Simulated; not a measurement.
# Si_i (8-fold void) (+1) in a 72-atom cell of SiO2 (P3_221), part 3 of 3

Wanted: the geometry of Si_i (8-fold void) at charge +1 in SiO2 (P3_221), and the states that it brings. We take a cell of 72 host atoms with 1 Si put in.

Plane-wave PAW DFT, PBEsol, HSE06 and PBE0; relaxation and single points of a defect supercell at fixed charge in a uniform background.

So far: Set-up; Geometry, PBEsol; Relaxation, HSE06.

### Step 4. Single point on the relaxed structure

Level of this step: plane-wave PAW DFT, HSE06; single point of a supercell at fixed charge in a uniform background; PAW set soft_1.

This run also reports how far each state near the gap is spread, and the spin density at the nuclei.

qp1_M1.hyb/input.yaml

```yaml
crystal:
  checkpoint: "../qp1_M1.hrelax.run"
  host: checkpoint
total_charge: 1
basis:
  ecutwfc: 420
  xc_grid: 2
hamiltonian:
  xc: hse06
  pseudopotentials: { kind: paw, paw: { folder: soft_1 } }
kpoints:
  mp_grid: { grid: [1, 1, 1] }
magnetization:
  spin_polarized: true
  initial_magnetization: 1
  spin_locking: { lock_magnetization: hard }
scf:
  occupations: { method: fermi_dirac, width: 0.01 }
  max_iter: 100
output:
  forces: true
  charged_corrections:
    epsilon: [2.49, 2.49, 2.52]
    static_epsilon: [4.63, 4.63, 4.85]
    defect_position: [1.0, 0.17373, 0.416667]
  eigenvalues: true
  eigenstates: { localisation: true }
  populations: true
  efg: {}
  write_density: true
  write_potential: true
  volumetric_format: npy
checkpoint:
  read: "../qp1_M1.hrelax.run"
  write: "../qp1_M1.hyb.run"
  compress: false
  write_wavefunctions: false
  write_every: 100000
```

Run with:

```console
> dft run input.yaml --threads 8 --pin off --max-ram 18841MiB --backend cpu --events-out ev --progress --plain --runs-dir out
```

Numbers of over 12 decimals in the logs are rounded to 6 here.

Output:

```text
[...]
Warning: checkpoint.read: where the exact-exchange loop starts from the saved orbitals it accepts no state on its first cycle, because this run fills its levels by another recipe than the state's run did (scf.occupations, or the total moment that [...]
[...]
Crystal: 73 atoms, lattice volume = 923.038 Å³
Basis set: ecut = 420 eV, 18049 PW (Γ), exchange–correlation on 144×144×150 points (8 copies of the dense FFT grid, shifted against one another)
Bands: 267, of which v1, the nominal top of the filled ones, is band 194 counted from 1 (193 counted from 0)
Symmetry: 1 space group operations
[...]
k-points: 1
[...]
Stability of the state it starts from, as read at its close in the collinear treatment: not read, because the functional holds exact exchange (a hybrid, or Hartree-Fock), whose exchange loop this test does not read (fock_operator); its run was given moments
[...]
atom  73  Si V_zz =   -12.859944   η = 0.2889   by run symmetry: allowed
[...]
F Makov-Payne    = n/a  (the rows are of the electrons' constant alone; dft place-levels tells what screens the charge)
[...]
--- Band table (eV) ---
[...]
--- Löwdin populations: 73 sites ---
  site symbol       q [e]    m [muB]
     0     Si      2.2143     0.0013
     1     Si      2.1954     0.0001
  [... 1 atom left out ...]
     3      O      6.7128     0.0055
[...]
6      O      6.7842     0.0261
[...]
10     Si      2.2763     0.0277
[...]
14      O      6.7637     0.0463
[...]
38     Si      2.2770     0.0282
  [... 5 atoms left out ...]
    44      O      6.7636     0.0464
  [... 7 atoms left out ...]
    52      O      6.7127     0.0055
  [... 5 atoms left out ...]
    58      O      6.7843     0.0262
  [... 13 atoms left out ...]
    72     Si      3.4033     0.6640
  spilling = 0.013828 (of n_electrons = 387.000000)
[key lines of the parts left out:]
Magnetization: 1.0000 μB (194.0000 up, 193.0000 down)
Free energy (F): -43222.175706 eV
Fermi energy:    6.418085 (↑ 7.057760, ↓ 5.223902) eV
```

Elapsed: 86 s, on 8 threads of Arm Neoverse V2, shared host; peak memory 2.6 GiB.

In the SCF lines HF is the Harris–Foulkes energy and dr2 the Hartree energy of the density residual, in eV; the loop may stop once dr2 is under the threshold and the program's other checks hold. Hψ counts applications of the Hamiltonian.

States next to the filling edge at the first k-point, on the run's own zero (eigenstates.tsv). The participation number counts the atoms that a state is spread over, of 73; bands count from 0.

```tsv
spin	band	energy (eV)	occupation	participation	largest share on	share
down	187	1.210	1.00	21.4	O49	0.07
down	188	1.269	1.00	27.6	O71	0.08
down	189	1.306	1.00	35.9	O34	0.04
down	190	1.329	1.00	32.9	O23	0.06
down	191	1.365	1.00	22.9	O22	0.09
down	192	2.846	1.00	3.7	Si73	0.49
down	193	7.602	0.00	4.2	Si73	0.46
down	194	9.006	0.00	42.1	Si73	0.10
down	195	9.182	0.00	4.9	Si73	0.43
down	196	9.641	0.00	8.4	Si73	0.32
down	197	11.049	0.00	55.2	O41	0.03
up	188	1.258	1.00	27.4	O71	0.08
up	189	1.302	1.00	36.9	O34	0.04
up	190	1.317	1.00	32.8	O23	0.05
up	191	1.363	1.00	22.2	O22	0.09
up	192	2.325	1.00	4.7	Si73	0.41
up	193	5.234	1.00	3.8	Si73	0.49
up	194	8.882	0.00	11.4	Si73	0.27
up	195	9.102	0.00	4.8	Si73	0.43
up	196	9.314	0.00	20.0	Si73	0.19
up	197	11.034	0.00	55.6	O41	0.03
up	198	11.113	0.00	48.8	O36	0.04
```

Under HSE06 at the zone centre alone, the highest filled state is spin up, spread over 4 of 73 atoms, and the lowest empty one, 2.37 eV above it, is spin down, spread over 4 of 73 atoms.

Löwdin populations of the atoms near the centre, and their excess over far atoms of the same element, which can also hold differences between inequivalent host sites (the log counts sites from 0):

```tsv
atom	distance from the centre (Å)	electrons	excess
Si73	0.08	3.403	1.207
O4	1.88	6.713	-0.071
O53	1.88	6.713	-0.071
O45	2.71	6.764	-0.020
O15	2.72	6.764	-0.020
Si39	2.73	2.277	0.081
Si11	2.74	2.276	0.080
O59	2.84	6.784	0.001
```

The largest moments in the atoms' spheres: Si73 0.16, O45 0.04, O15 0.04, O43 0.04, O5 0.04, O59 0.02 μB.

Contact couplings A = (2/3) μ0 ge μB gN μN ρs / (2S h), for each element's most abundant magnetic isotope:

```tsv
atom	isotope	distance from the centre (Å)	contact spin density (e/Å³)	A (MHz)
O45	17O	2.71	0.357	-32.0
O15	17O	2.72	0.356	-32.0
O59	17O	2.84	0.332	-29.8
O7	17O	2.84	0.330	-29.6
O43	17O	2.88	0.225	-20.2
O5	17O	2.89	0.224	-20.1
Si11	29Si	2.74	-0.0759	10.0
Si39	29Si	2.73	-0.0747	9.8
Si21	29Si	2.91	0.0433	-5.7
Si47	29Si	2.91	0.0433	-5.7
```

Spin density in the ab plane at fractional z = 0.417, through the centre, with atoms of O and Si within 0.45 Å of it.

Values in e/Å³, 13 rows by 16 columns, each cell a mean:
```
 0.00  0.00  0.00  0.00  0.00  0.00  0.00  0.00  0.00  0.00  0.00  0.00  0.01  0.00  0.00  0.00
 0.00  0.00  0.00  0.00  0.00  0.00  0.00  0.00  0.00  0.00  0.00  0.01  0.05  0.01  0.00  0.00
 0.00  0.00  0.00  0.00  0.00  0.00  0.00  0.00  0.00  0.00  0.00  0.02  0.00  0.00  0.00  0.00
 0.00  0.00  0.00  0.00  0.00  0.00  0.00  0.00  0.00  0.00  0.00  0.00  0.00  0.00  0.00  0.00
 0.00  0.00  0.00  0.00  0.00  0.00  0.00  0.00  0.00  0.00  0.00  0.00  0.00  0.00  0.00  0.00
 0.00  0.00  0.00  0.00  0.00  0.00  0.00  0.00  0.00  0.00  0.00  0.00  0.00  0.00  0.00  0.00
 0.00  0.00  0.00  0.00  0.00  0.01  0.02  0.00  0.00  0.00  0.00  0.00  0.00  0.00  0.00  0.00
 0.00  0.00  0.00  0.00  0.04  0.05  0.01  0.00  0.00  0.00  0.00  0.00  0.00  0.00  0.00  0.00
 0.00  0.02  0.03  0.01  0.02  0.01  0.00  0.00  0.00  0.00  0.00  0.00  0.00  0.00  0.00  0.00
 0.02  0.12  0.11  0.03  0.00  0.00  0.00  0.00  0.00  0.00  0.00  0.00  0.00  0.00  0.01  0.01
 0.03  0.14  0.07  0.01  0.01  0.00  0.00  0.00  0.00  0.00  0.00  0.00  0.00  0.02  0.10  0.07
-0.02  0.02  0.01  0.04  0.03  0.01  0.00  0.00  0.00  0.01  0.04  0.07  0.01  0.07  0.17  0.04
-0.01  0.00  0.00  0.00  0.01  0.00  0.00  0.00  0.00  0.01  0.01  0.01  0.01  0.05  0.04 -0.01
```
Columns run along a (9.9 Å), rows up along b (9.9 Å). Atoms in or near the plane, at fractional coordinates: O at (0.32, 0.41), O at (0.25, 0.11), O at (0.30, 0.88), O at (0.19, 0.58), O at (0.81, 0.39), O at (0.68, 0.09), O at (0.75, 0.86), O at (0.70, 0.58), Si at (0.00, 0.17).

Valence density in the ab plane at fractional z = 0.417, through the centre, with atoms of O and Si within 0.45 Å of it. It is the smooth field of the valence electrons, not physical close to the nuclei.

Values in e/Å³, 13 rows by 16 columns, each cell a mean:
```
0.0 0.0 0.1 0.3 1.1 2.1 0.6 0.1 0.0 0.2 0.3 0.5 1.1 0.6 0.1 0.0
0.0 0.0 0.1 0.7 4.6 4.0 0.5 0.0 0.0 0.1 0.4 3.4 5.3 1.0 0.1 0.0
0.0 0.0 0.1 0.6 1.5 0.6 0.1 0.0 0.0 0.1 0.5 2.4 1.6 0.2 0.0 0.0
0.0 0.0 0.1 0.3 0.4 0.1 0.0 0.0 0.0 0.0 0.2 0.4 0.3 0.1 0.0 0.0
0.0 0.1 0.9 2.9 1.3 0.2 0.0 0.0 0.0 0.1 0.6 2.4 1.4 0.2 0.0 0.0
0.0 0.4 3.8 5.2 1.0 0.2 0.1 0.0 0.0 0.3 2.9 5.2 1.2 0.2 0.1 0.0
0.0 0.3 1.0 0.7 0.6 1.6 1.0 0.1 0.0 0.2 0.9 0.8 0.5 0.8 0.4 0.1
0.0 0.1 0.1 0.4 2.9 6.1 1.5 0.1 0.0 0.1 0.1 0.5 3.4 5.3 0.9 0.1
0.1 0.1 0.1 0.4 1.6 1.3 0.2 0.0 0.0 0.0 0.1 0.7 3.0 1.8 0.2 0.1
0.2 0.3 0.2 0.2 0.3 0.3 0.1 0.0 0.0 0.0 0.1 0.3 0.4 0.2 0.1 0.2
0.2 0.4 0.2 0.7 2.2 1.0 0.1 0.0 0.0 0.0 0.4 1.2 0.6 0.2 0.2 0.3
0.3 0.2 0.4 3.8 5.2 0.9 0.1 0.0 0.0 0.4 4.1 4.7 0.8 0.2 0.4 0.4
0.1 0.1 0.4 1.4 0.9 0.2 0.1 0.0 0.1 0.8 2.8 1.4 0.3 0.2 0.2 0.2
```
Columns run along a (9.9 Å), rows up along b (9.9 Å). Atoms in or near the plane, at fractional coordinates: O at (0.32, 0.41), O at (0.25, 0.11), O at (0.30, 0.88), O at (0.19, 0.58), O at (0.81, 0.39), O at (0.68, 0.09), O at (0.75, 0.86), O at (0.70, 0.58), Si at (0.00, 0.17).

Electrostatic potential energy in the ab plane at fractional z = 0.417, through the centre, with atoms of O and Si within 0.45 Å of it. With pseudopotentials it is smooth inside the atoms' cores, unlike the true potential.

Values in eV, 13 rows by 16 columns, each cell a mean:
```
 10   9   5  -1  -7 -13   6  11  10   8   2  -2  -6   4   9  10
 11   9   7   0 -30 -25   6  10  10   7   4 -22 -32  -2   9  10
 10   9   8   1 -13  -1   7  10  10   9   5 -17 -11   3   8  10
 10   9   5  -2  -5   3   8  10  10   9   6   0  -1   5   9  10
 10   9  -1 -20  -7   7   8   9  10   9   3 -16  -6   7   9   9
 10   8 -24 -30  -5   4   8  10  10   9 -19 -32  -7   4   8  10
 11   8  -3  -6  -5 -10  -1  10  11   9  -3  -8  -6  -3   7  11
  9   7   3  -1 -21 -33  -6  10  10   9   3  -2 -23 -31   0  10
  6   4   5   4 -10  -8   6   9  10   9   7   1 -22 -11   6   8
-15 -10   4   4  -1   1   7  10  10   9   6   1  -5   0   4  -1
-17 -16   5   0 -15  -1   9  10  10   9   3  -8  -1   4  -2 -23
-16   3   6 -24 -31  -1   8  10  10   6 -24 -31   0   5  -8 -24
  7   9   6  -9  -6   4   9  10  11   3 -19  -9   2   6   5   3
```
Columns run along a (9.9 Å; values clipped at the 3rd and 97th percentile), rows up along b (9.9 Å). Atoms in or near the plane, at fractional coordinates: O at (0.32, 0.41), O at (0.25, 0.11), O at (0.30, 0.88), O at (0.19, 0.58), O at (0.81, 0.39), O at (0.68, 0.09), O at (0.75, 0.86), O at (0.70, 0.58), Si at (0.00, 0.17).

### Step 5. Single point

The energy is taken again at one point at (¼, ¼, ¼), on the same structure.

The sampling is now one point at (¼, ¼, ¼).

qp1_M1.hybq/input.yaml, as its differences from qp1_M1.hyb/input.yaml of step 4:

```diff
@@ -11,3 +11,3 @@
 kpoints:
-  mp_grid: { grid: [1, 1, 1] }
+  mp_grid: { grid: [1, 1, 1], shift: [0.25, 0.25, 0.25] }
 magnetization:
@@ -26,11 +26,5 @@
   eigenvalues: true
-  eigenstates: { localisation: true }
-  populations: true
-  efg: {}
-  write_density: true
-  write_potential: true
-  volumetric_format: npy
 checkpoint:
   read: "../qp1_M1.hrelax.run"
-  write: "../qp1_M1.hyb.run"
+  write: "../qp1_M1.hybq.run"
   compress: false
```

Output:

```text
[...]
Warning: kpoints.mp_grid.shift: disabling space-group detection — at a shift other than 0 and half a step a hybrid functional's run that is held to the crystal's symmetry can end above its lowest state, and by default nothing tells of it, so the full k-mesh [...]
[...]
Crystal: 73 atoms, lattice volume = 923.038 Å³
Basis set: ecut = 420 eV, 18049 PW (Γ), exchange–correlation on 144×144×150 points (8 copies of the dense FFT grid, shifted against one another)
Bands: 267, of which v1, the nominal top of the filled ones, is band 194 counted from 1 (193 counted from 0)
Symmetry: 1 space group operations
k-points: 1
[...]
Frozen-core exchange: fock
[...]
E sigma→0 (E₀):  -43222.197904 eV
Fermi energy:    6.398381 (↑ 7.100796, ↓ 5.214780) eV
[...]
--- Forces (eV/Å), atoms counted from 1 ---
  atom   1  Si     0.00735262     0.00732381     0.00737180
  atom   2  Si     0.00365189    -0.00062838     0.00227251
  [... 1 atom left out ...]
  atom   4  O     -0.00123894    -0.00496826    -0.01780210
  [... 2 atoms left out ...]
  atom   7  O      0.02470925     0.00518080    -0.00982119
  [... 3 atoms left out ...]
  atom  11  Si     0.00201591    -0.01435975    -0.01948960
  [... 3 atoms left out ...]
  atom  15  O      0.00128694     0.01007871     0.00249823
  [... 23 atoms left out ...]
  atom  39  Si     0.01697741    -0.01682673     0.01804860
  [... 5 atoms left out ...]
  atom  45  O     -0.01897843     0.00066471     0.01220940
  [... 7 atoms left out ...]
  atom  53  O     -0.00584108     0.00273318     0.00512618
  [... 5 atoms left out ...]
  atom  59  O     -0.02020447    -0.01477045     0.00498059
  [... 13 atoms left out ...]
  atom  73  Si     0.03076116    -0.03463610    -0.00328032
  max |Σ_I F_I| component: 1.15e-4 eV/Å
[...]
--- Band table (eV) ---
[...]
[key lines of the parts left out:]
Magnetization: 1.0000 μB (194.0000 up, 193.0000 down)
Free energy (F): -43222.197904 eV
```

The job ended after 5.2 min (8 threads; peak memory 4.1 GiB).

Under HSE06 at one point at (¼, ¼, ¼) the largest force component on this structure is 0.03 eV/Å. Filled and empty levels lie 2.34 eV apart.

The largest moments in the atoms' spheres: Si73 0.15, O15 0.04, O45 0.04, O43 0.04, O5 0.03, O7 0.02 μB.

### Step 6. Single point, PBE0

PBE0 on the same structure is run to see how far the result rests on the functional; the sampling changes too, to the zone centre alone, so differences hold both changes.

The sampling is now the zone centre alone.

qp1_M1.hyb2/input.yaml, as its differences from qp1_M1.hybq/input.yaml of step 5:

```diff
@@ -8,6 +8,6 @@
 hamiltonian:
-  xc: hse06
+  xc: pbe0
   pseudopotentials: { kind: paw, paw: { folder: soft_1 } }
 kpoints:
-  mp_grid: { grid: [1, 1, 1], shift: [0.25, 0.25, 0.25] }
+  mp_grid: { grid: [1, 1, 1] }
 magnetization:
@@ -28,3 +28,3 @@
   read: "../qp1_M1.hrelax.run"
-  write: "../qp1_M1.hybq.run"
+  write: "../qp1_M1.hyb2.run"
   compress: false
```

Output:

```text
[...]
Warning: checkpoint.read: hamiltonian.xc differs: saved hse06, current pbe0; the SCF iterates under this deck's functional from the saved state
[...]
Crystal: 73 atoms, lattice volume = 923.038 Å³
Basis set: ecut = 420 eV, 18049 PW (Γ), exchange–correlation on 144×144×150 points (8 copies of the dense FFT grid, shifted against one another)
Bands: 267, of which v1, the nominal top of the filled ones, is band 194 counted from 1 (193 counted from 0)
Symmetry: 1 space group operations
[...]
k-points: 1
[...]
Frozen-core exchange: fock
[...]
SCF iter   1: F=—  HF=-43230.780160 eV  |F-HF|=—  |Δ(HF+E_count)|=         —  Δρ=2.39e-4 (↑2.39e-4 ↓2.35e-4)  dr2=1.51e-3  dr2_m=1.18e-5  M=1.000 μB ∫|m|=1.180 μB  β_m=0.30  ethr=1.43e-8  ⟨swp⟩=14.0  Hψ=3489  notcnv=0
[...]
E sigma→0 (E₀):  -43230.788123 eV
Fermi energy:    6.404295 (↑ 7.042560, ↓ 5.211317) eV
[...]
--- Forces (eV/Å), atoms counted from 1 ---
  atom   1  Si    -0.00062814     0.00020234    -0.00476759
  atom   2  Si     0.00037557    -0.00164657     0.00005134
  [... 1 atom left out ...]
  atom   4  O      0.00359094    -0.00435135     0.00341603
  [... 2 atoms left out ...]
  atom   7  O      0.01134262    -0.00372102    -0.00588623
  [... 3 atoms left out ...]
  atom  11  Si     0.01271233    -0.00520559    -0.00552641
  [... 3 atoms left out ...]
  atom  15  O     -0.00317516     0.00280966    -0.00114540
  [... 23 atoms left out ...]
  atom  39  Si    -0.00710328    -0.01087233     0.00206067
  [... 5 atoms left out ...]
  atom  45  O     -0.00098098     0.00356520     0.00487463
  [... 7 atoms left out ...]
  atom  53  O      0.00278858    -0.00413888    -0.00203655
  [... 5 atoms left out ...]
  atom  59  O      0.00217446    -0.01215122     0.00795494
  [... 13 atoms left out ...]
  atom  73  Si     0.00571580    -0.00451988    -0.00604163
  max |Σ_I F_I| component: 1.61e-4 eV/Å
[...]
--- Band table (eV) ---
[...]
[key lines of the parts left out:]
Magnetization: 1.0000 μB (194.0000 up, 193.0000 down)
Free energy (F): -43230.788123 eV
```

Wall time 94 s (8 threads); peak memory 2.5 GiB; 12 min of CPU time.

Under PBE0 at the zone centre alone the largest force component on this structure is 0.03 eV/Å. Filled and empty levels lie 3.14 eV apart, against 2.37 eV under HSE06 at the same k-points.

The largest moments in the atoms' spheres: Si73 0.16, O45 0.04, O15 0.04, O43 0.04, O5 0.04, O59 0.02 μB.

### Step 7. Summary of results

* charge: +1
* total moment: 1.00 μB, locked in the input
* energy gained in the first finished relaxation of this state as set up: 4.20 eV, from the start as set up
* largest displacement from the places given at the start (HSE06): 0.75 Å, counted against the far atoms
* neighbours of Si73 (HSE06): O 1.93, O 1.93, O 2.71, O 2.71, Si 2.72, Si 2.72 Å
* highest filled state at the first k-point: spin up, spread over 4 of 73 atoms
* lowest empty state at the first k-point: 2.37 eV above it, spin down, spread over 4 of 73 atoms
* largest moment in an atom's sphere: 0.16 μB on Si73, 0.1 Å from the centre
* largest contact hyperfine coupling: -32 MHz (17O, O45)
* largest moment in an atom's sphere: 0.15 μB on Si73, 0.1 Å from the centre
* largest moment in an atom's sphere: 0.16 μB on Si73, 0.1 Å from the centre

**Reading.** At charge +1 the cell relaxes by 4.20 eV from its start (a figure that depends in part on that start) in its first finished relaxation; after the last one (HSE06) atoms stand up to 0.75 Å from the places given at the start; at the first k-point the highest filled state is spread over 4 of 73 atoms and the lowest empty one lies 2.37 eV above it. The energy fell by 4.202 eV from the randomly displaced start; against the sites as typed, O59 ends farthest off, by 0.37 Å, once the mean shift is taken out. Under HSE06, from the first step to the last the energy fell by 0.238 eV, and the largest move was 0.37 Å (O23 and 1 other atom alike). Keep in mind: sampling at the zone centre alone can move energies of charged and open-shell states by tenths of an eV or more in cells of this size; the structures are those of HSE06.

[Logs are printed without paths, hosts, clocks, repeated set-up lines and the standing remarks that a program may print on its own settings, such as how far it seeks lower states.]

[Hosts, paths, dates, database ids (printed as entryN), source tags and the programs' standing remarks are cut or masked in the printed files.]

[A defect's name tells the site on which it was built; relaxed atoms can leave that site.]

[For some hosts the program warned that the k-mesh of the response run may be too coarse for force constants and the static dielectric constant; such warnings are not shown here.]
